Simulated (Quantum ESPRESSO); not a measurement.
**HfS2 (P-3m1): functionals and potentials for phonons**

Aim: how far do the phonons of HfS2 (P-3m1) hang on the functional and the potentials?

Method: DFT LDA, scalar-relativistic, plane waves, PseudoDojo norm-conserving pseudopotentials, in Quantum ESPRESSO 7.5.

**Measured values to reproduce.**

“Stress-Tuned Optical Transitions in Layered 1T-MX2 (M=Hf, Zr, Sn; X=S, Se) Crystals” (2022, pmc:9565717) quotes from earlier work for HfS2, 1T layered (bulk crystal): lattice constant a (a, quoted experimental value) 3.63 Å [Literature value; measurement temperature not stated.]; lattice constant c (c, quoted experimental value) 5.86 Å [Literature value; measurement temperature not stated.].

“Stress-Tuned Optical Transitions in Layered 1T-MX2 (M= Hf, Zr, Sn; X= S, Se) Crystals” (2022, arxiv:2210.12074) quotes from earlier work for HfS2, 1T octahedral layered (bulk crystal): band gap (fundamental indirect gap, quoted from earlier experiment) 1.96 eV [Literature value; other experiments cited in the same table give 1.80 and 1.87 eV.].

For HfS2, 1T (CVT-grown single crystal with iodine transport agent, 300 K), “The effect of temperature and excitation energy on Raman scattering in bulk HfS2” (2022, arxiv:2212.05924) gives, by Raman scattering, 1.96 eV excitation: Raman mode (Eg (in-plane) at Gamma) 260.8 cm⁻¹; Raman mode (A1g (out-of-plane) at Gamma) 337.4 cm⁻¹.

**1. The starting structure**

The structure is trigonal, space group P-3m1 (No. 164). The conventional cell has a = 3.640 Å, b = 3.640 Å, c = 6.056 Å, α = 90.00°, β = 90.00°, γ = 120.00°. Hf has 6 S at 2.54 Å nearest. Nearest to S lie 3 Hf at 2.54 Å. Farther neighbours and most contacts between anions are not listed.

Structure file:

```
Hf S
1.0
     3.63966    0.00000    0.00000
    -1.81983    3.15204    0.00000
     0.00000    0.00000    6.05556
Hf S
1 2
Direct
  0.00000 0.00000 0.00000
  0.66667 0.33333 0.76395
  0.33333 0.66667 0.23605
```

**2. A probe with smearing**

A cheap run with smearing and empty bands tells whether the crystal has a gap, which decides between fixed occupations and smearing later on.

Contents of probe.in:

```
 &control
    calculation='scf',
    prefix='x',
    outdir='./tmp',
    pseudo_dir='./pseudo',
    tprnfor=.true.,
    tstress=.true.,
    verbosity='high',
 /
 &system
    ibrav=4,
    celldm(1)=6.87796849,
    celldm(3)=1.66376956,
    nat=3,
    ntyp=2,
    ecutwfc=58.0,
    occupations='smearing',
    smearing='gaussian',
    degauss=0.01,
 /
 &electrons
    conv_thr=1.0d-07,
    mixing_beta=0.7,
    electron_maxstep=100,
 /
ATOMIC_SPECIES
 Hf    178.4900  Hf.upf
 S      32.0600  S.upf
ATOMIC_POSITIONS crystal
 Hf     0.000000000   0.000000000   0.000000000
 S      0.666666670   0.333333330   0.763952050
 S      0.333333330   0.666666670   0.236047950
K_POINTS automatic
 6 6 4 0 0 0
```

Launch:

```bash
> OMP_NUM_THREADS=1 mpirun -n 4 pw.x -nk 4 -in probe.in > probe.out
```

The program printed:

```text
[banners, grids, parts of the stress and lines that vanish by symmetry left out]
Program PWSCF v.7.5
     bravais-lattice index     =            4
     lattice parameter (alat)  =       6.8780  a.u.
[...]
kinetic-energy cutoff     =      58.0000  Ry
     charge density cutoff     =     232.0000  Ry
     scf convergence threshold =      1.0E-07
[...]
Exchange-correlation= SLA  PW   NOGX NOGC
                           (   1   4   0   0   0   0   0)
[...]
12 Sym. Ops., with inversion, found
[...]
(     0          1          0      )
                  (     0          0          1      )
[...]
(  0.0000000  1.0000000  0.0000000 )
                  (  0.0000000  0.0000000  1.0000000 )
[...]
(    -1         -1          0      )
                  (     0          0         -1      )
[...]
(    -1          0          0      )
                  (     0          0          1      )
[...]
( -0.8660254 -0.5000000  0.0000000 )
                  (  0.0000000  0.0000000  1.0000000 )
[...]
number of k points=    24  Gaussian smearing, width (Ry)=  0.0100
[...]
End of self-consistent calculation
[...]
the Fermi energy is     6.9930 ev
!    total energy              =    -157.47631877 Ry
[...]
convergence has been achieved in   8 iterations
[...]
atom    1 type  1   force =     0.00000000    0.00000000    0.00000000
     atom    2 type  2   force =     0.00000000    0.00000000    0.01198707
     atom    3 type  2   force =    -0.00000000    0.00000000   -0.01198707
[...]
Total force =     0.016952     Total SCF correction =     0.000301
[...]
total   stress  (Ry/bohr**3)                   (kbar)     P=      -45.36
[...]
XML data file, charge density, pseudopotentials, collected wavefunctions

   JOB DONE.
```

Elapsed: 9.9 s, on 4 MPI ranks of Intel Xeon at 2.70GHz, shared host; 38 s of CPU time.

Read from the output:

| Property | Result |
| --- | --- |
| volume per atom | 23.16 Å³ |
| pressure | -4.536 GPa |
| gap on the k-mesh | 1.072 eV |

A gap of 1.1 eV opens on this mesh, so the crystal is taken as an insulator; the start stands at -4.5 GPa.

**3. Relaxation**

The relaxation runs at a cutoff a fifth above that of the response, since stress converges more slowly with the basis than frequencies do. Forces and stress are brought to rest with tight thresholds.

Contents of relax.in:

```
 &control
    calculation='vc-relax',
    prefix='x',
    outdir='./tmp',
    pseudo_dir='./pseudo',
    tprnfor=.true.,
    tstress=.true.,
    forc_conv_thr=2.0d-05,
    etot_conv_thr=1.0d-07,
    nstep=40,
 /
 &system
    ibrav=4,
    celldm(1)=6.87796849,
    celldm(3)=1.66376956,
    nat=3,
    ntyp=2,
    ecutwfc=70,
    occupations='fixed',
    nbnd=14,
 /
 &electrons
    conv_thr=1.0d-11,
    mixing_beta=0.7,
    electron_maxstep=100,
 /
 &ions
 /
 &cell
    press_conv_thr=0.2,
 /
ATOMIC_SPECIES
 Hf    178.4900  Hf.upf
 S      32.0600  S.upf
ATOMIC_POSITIONS crystal
 Hf     0.000000000   0.000000000   0.000000000
 S      0.666666670   0.333333330   0.763952050
 S      0.333333330   0.666666670   0.236047950
K_POINTS automatic
 9 9 4 0 0 0
```

Launch:

```bash
> OMP_NUM_THREADS=1 mpirun -n 4 pw.x -nk 4 -in relax.in > relax.out
```

The program printed:

```text
[banners, grids, parts of the stress and lines that vanish by symmetry left out]
[banner, memory and clock lines left out]
Program PWSCF v.7.5

[...]
kinetic-energy cutoff     =      70.0000  Ry
     charge density cutoff     =     280.0000  Ry
     scf convergence threshold =      1.0E-11
[...]
energy convergence thresh.=      1.0E-07
     force convergence thresh. =      2.0E-05
     press convergence thresh. =      2.0E-01
     Exchange-correlation= SLA  PW   NOGX NOGC
                           (   1   4   0   0   0   0   0)
[...]
12 Sym. Ops., with inversion, found
[...]
number of k points=    43
[...]
End of self-consistent calculation
[...]
highest occupied, lowest unoccupied level (ev):     6.4794    7.5530
!    total energy              =    -157.47717763 Ry
[...]
convergence has been achieved in  14 iterations
[...]
atom    1 type  1   force =     0.00000000    0.00000000    0.00000000
     atom    2 type  2   force =     0.00000000    0.00000000    0.01172988
     atom    3 type  2   force =     0.00000000    0.00000000   -0.01172988
     Total force =     0.016589     Total SCF correction =     0.000004
[...]
total   stress  (Ry/bohr**3)                   (kbar)     P=      -46.06
[...]
number of bfgs steps    =   0
[...]
CELL_PARAMETERS (alat=  6.87796849)
[...]
ATOMIC_POSITIONS (crystal)
Hf               0.0000000000        0.0000000000        0.0000000000
S                0.6666666700        0.3333333300        0.7649770883
S                0.3333333300        0.6666666700        0.2350229117
[...]
New effective cutoffs (rho, wfc):  284.66   71.25
[...]
End of self-consistent calculation
[...]
highest occupied, lowest unoccupied level (ev):     6.7592    7.8209
!    total energy              =    -157.47991404 Ry
[...]
convergence has been achieved in  13 iterations
[...]
atom    1 type  1   force =     0.00000000    0.00000000    0.00000000
     atom    2 type  2   force =     0.00000000    0.00000000   -0.00171103
     atom    3 type  2   force =    -0.00000000   -0.00000000    0.00171103
     Total force =     0.002420     Total SCF correction =     0.000000
[...]
total   stress  (Ry/bohr**3)                   (kbar)     P=      -20.83
[...]
number of bfgs steps    =   1
[...]
CELL_PARAMETERS (alat=  6.87796849)
[...]
ATOMIC_POSITIONS (crystal)
Hf               0.0000000000        0.0000000000        0.0000000000
[...]
New effective cutoffs (rho, wfc):  289.33   72.42
[...]
End of self-consistent calculation
[...]
highest occupied, lowest unoccupied level (ev):     7.0249    8.0334
!    total energy              =    -157.48072841 Ry
[...]
convergence has been achieved in  12 iterations
[...]
atom    1 type  1   force =    -0.00000000    0.00000000   -0.00000000
     atom    2 type  2   force =     0.00000000    0.00000000   -0.01054240
     atom    3 type  2   force =    -0.00000000    0.00000000    0.01054240
     Total force =     0.014909     Total SCF correction =     0.000002
[...]
total   stress  (Ry/bohr**3)                   (kbar)     P=       -0.97
[...]
number of bfgs steps    =   2
[...]
CELL_PARAMETERS (alat=  6.87796849)
[...]
ATOMIC_POSITIONS (crystal)
[...]
number of bfgs steps    =  10
[...]
highest occupied, lowest unoccupied level (ev):     8.3898    8.9929
!    total energy              =    -157.48291837 Ry
[...]
convergence has been achieved in  10 iterations
[...]
Total force =     0.004419     Total SCF correction =     0.000000
[...]
total   stress  (Ry/bohr**3)                   (kbar)     P=       -0.93
[...]
number of bfgs steps    =  11
[...]
highest occupied, lowest unoccupied level (ev):     8.3171    8.9516
!    total energy              =    -157.48297119 Ry
[...]
convergence has been achieved in   8 iterations
[...]
Total force =     0.002058     Total SCF correction =     0.000006
[...]
total   stress  (Ry/bohr**3)                   (kbar)     P=       -1.08
[...]
number of bfgs steps    =  12
[...]
New effective cutoffs (rho, wfc):  317.12   79.50
[...]
highest occupied, lowest unoccupied level (ev):     8.2761    8.9302
!    total energy              =    -157.48298082 Ry
[...]
convergence has been achieved in  10 iterations
[...]
atom    2 type  2   force =    -0.00000000   -0.00000000    0.00012015
     atom    3 type  2   force =     0.00000000    0.00000000   -0.00012015
     Total force =     0.000170     Total SCF correction =     0.000001
[...]
total   stress  (Ry/bohr**3)                   (kbar)     P=       -0.24
[...]
number of bfgs steps    =  13
[...]
CELL_PARAMETERS (alat=  6.87796849)
[...]
ATOMIC_POSITIONS (crystal)
[...]
New effective cutoffs (rho, wfc):  317.10   79.49
[...]
End of self-consistent calculation
[...]
highest occupied, lowest unoccupied level (ev):     8.2764    8.9310
!    total energy              =    -157.48298090 Ry
[...]
convergence has been achieved in   8 iterations
[...]
atom    1 type  1   force =    -0.00000000   -0.00000000   -0.00000000
     atom    2 type  2   force =    -0.00000000   -0.00000000    0.00001038
     atom    3 type  2   force =     0.00000000   -0.00000000   -0.00001038
     Total force =     0.000015     Total SCF correction =     0.000001
[...]
total   stress  (Ry/bohr**3)                   (kbar)     P=       -0.04
[...]
bfgs converged in  15 scf cycles and  14 bfgs steps
[...]
End of BFGS Geometry Optimization
     Final enthalpy           =    -157.4829809029 Ry
     File ./tmp/x.bfgs deleted, as requested
[...]
CELL_PARAMETERS (alat=  6.87796849)
[...]
ATOMIC_POSITIONS (crystal)
[...]
S                0.6666666700        0.3333333300        0.7459948553
S                0.3333333300        0.6666666700        0.2540051447
[...]
Final scf calculation at the relaxed structure.
[...]
kinetic-energy cutoff     =      70.0000  Ry
     charge density cutoff     =     280.0000  Ry
     scf convergence threshold =      6.0E-13
[...]
press convergence thresh. =      2.0E-01
     Exchange-correlation= SLA  PW   NOGX NOGC
                           (   1   4   0   0   0   0   0)
[...]
12 Sym. Ops., with inversion, found
[...]
number of k points=    43
[...]
c_bands:  1 eigenvalues not converged
     c_bands:  1 eigenvalues not converged
[...]
End of self-consistent calculation
[...]
highest occupied, lowest unoccupied level (ev):     8.2764    8.9310
!    total energy              =    -157.48296966 Ry
[...]
convergence has been achieved in  19 iterations
[...]
atom    1 type  1   force =     0.00000000    0.00000000    0.00000000
     atom    2 type  2   force =     0.00000000   -0.00000000    0.00000999
     atom    3 type  2   force =    -0.00000000   -0.00000000   -0.00000999
     Total force =     0.000014     Total SCF correction =     0.000002
[...]
total   stress  (Ry/bohr**3)                   (kbar)     P=       -0.06
[...]
XML data file, charge density, pseudopotentials, collected wavefunctions
```

It took 4.3 min on 4 MPI ranks.

Step by step:

```tsv
step	energy less that of the first step (eV)	largest force (eV/Å)	pressure (GPa)	volume (Å³)
1	0.0000	0.3016	-4.61	69.47
2	-0.0372	0.0440	-2.08	67.85
3	-0.0483	0.2711	-0.10	66.51
4	-0.0518	0.2585	0.13	66.14
5	-0.0557	0.2025	0.13	65.80
6	-0.0594	0.1117	0.01	65.35
7	-0.0617	0.0175	-0.15	64.83
8	-0.0636	0.0280	-0.24	64.42
9	-0.0669	0.0671	-0.30	63.83
10	-0.0713	0.0960	-0.30	63.05
11	-0.0761	0.1089	-0.19	62.01
12	-0.0781	0.0803	-0.09	61.54
13	-0.0788	0.0374	-0.11	61.80
14	-0.0790	0.0031	-0.02	61.93
15	-0.0790	0.0003	0.00	61.92
16	-0.0788	0.0003	-0.01	61.92
```

```tsv
conventional cell, symmetrised	before	after	change
a (Å)	3.640	3.549	-2.5 %
b (Å)	3.640	3.549	-2.5 %
c (Å)	6.056	5.675	-6.3 %
volume (Å³/atom)	23.16	20.64	-10.9 %
```

The atoms that moved most (Å, as changes of fractional coordinates times the final cell):

```tsv
atom	dx	dy	dz	length
S2	0.000	0.000	-0.102	0.102
S3	0.000	0.000	0.102	0.102
```

Final coordinates:

```
Hf S
1.0
     3.54950    0.00000    0.00000
    -1.77475    3.07396    0.00000
     0.00000    0.00000    5.67529
Hf S
1 2
Cartesian
  0.0000 0.0000 0.0000
  1.7747 1.0247 4.2337
  0.0000 2.0493 1.4416
```

The last row of the table of steps is pw.x's closing run on a basis chosen anew for the final cell, so its energy can jump.

Numbers from this step:

```yaml
volume_per_atom: 20.64 Å³
pressure: -0.005667 GPa
gap_on_the_k_mesh: 0.6546 eV
```

The volume changes by -10.9 % from the cell with which this run began.

**4. Self-consistent run for the response**

Perturbation theory inherits every error of the wavefunctions, so the threshold is set near the limit of the arithmetic. With a gap, occupations are fixed, which also allows the response to an electric field.

Contents of scf.in:

```
 &control
    calculation='scf',
    prefix='x',
    outdir='./tmp',
    pseudo_dir='./pseudo',
    tprnfor=.true.,
    tstress=.true.,
 /
 &system
    ibrav=4,
    celldm(1)=6.70757895,
    celldm(3)=1.59890053,
    nat=3,
    ntyp=2,
    ecutwfc=58.0,
    occupations='fixed',
    nbnd=14,
 /
 &electrons
    conv_thr=1.0d-12,
    mixing_beta=0.7,
    electron_maxstep=100,
 /
ATOMIC_SPECIES
 Hf    178.4900  Hf.upf
 S      32.0600  S.upf
ATOMIC_POSITIONS crystal
 Hf     0.000000000   0.000000000   0.000000000
 S      0.666666667   0.333333333   0.745994855
 S      0.333333333   0.666666667   0.254005145
K_POINTS automatic
 9 9 4 0 0 0
```

Launch:

```bash
> OMP_NUM_THREADS=1 mpirun -n 4 pw.x -nk 4 -in scf.in > scf.out
```

The program printed:

```text
[banners, grids, parts of the stress and lines that vanish by symmetry left out]
[banner, memory and clock lines left out]
Program PWSCF v.7.5

[...]
kinetic-energy cutoff     =      58.0000  Ry
     charge density cutoff     =     232.0000  Ry
     scf convergence threshold =      1.0E-12
[...]
Exchange-correlation= SLA  PW   NOGX NOGC
                           (   1   4   0   0   0   0   0)
[...]
12 Sym. Ops., with inversion, found
[...]
number of k points=    43
[...]
End of self-consistent calculation
[...]
highest occupied, lowest unoccupied level (ev):     8.2765    8.9310
!    total energy              =    -157.48292663 Ry
[...]
convergence has been achieved in  15 iterations
[...]
atom    1 type  1   force =     0.00000000    0.00000000    0.00000000
     atom    2 type  2   force =     0.00000000    0.00000000    0.00000621
     atom    3 type  2   force =     0.00000000    0.00000000   -0.00000621
     Total force =     0.000009     Total SCF correction =     0.000001
[...]
total   stress  (Ry/bohr**3)                   (kbar)     P=       -0.08
[...]
XML data file, charge density, pseudopotentials, collected wavefunctions
```

Elapsed: 23 s, on 4 MPI ranks; 92 s of CPU time.

This step gave:

```yaml
pressure: -0.007667 GPa
gap_on_the_k_mesh: 0.6545 eV
```

The cell stands at -0.0077 GPa, close enough for phonons.

(Continued in part 2 of 5.)

[Host names and launcher messages were left out of these logs when they were recorded.]

[Logs are printed without paths, hosts, clocks, repeated set-up lines and the standing remarks that a program may print on its own settings, such as how far it seeks lower states.]

[Hosts, paths, dates, database ids (printed as entryN), source tags and the programs' standing remarks are cut or masked in the printed files.]
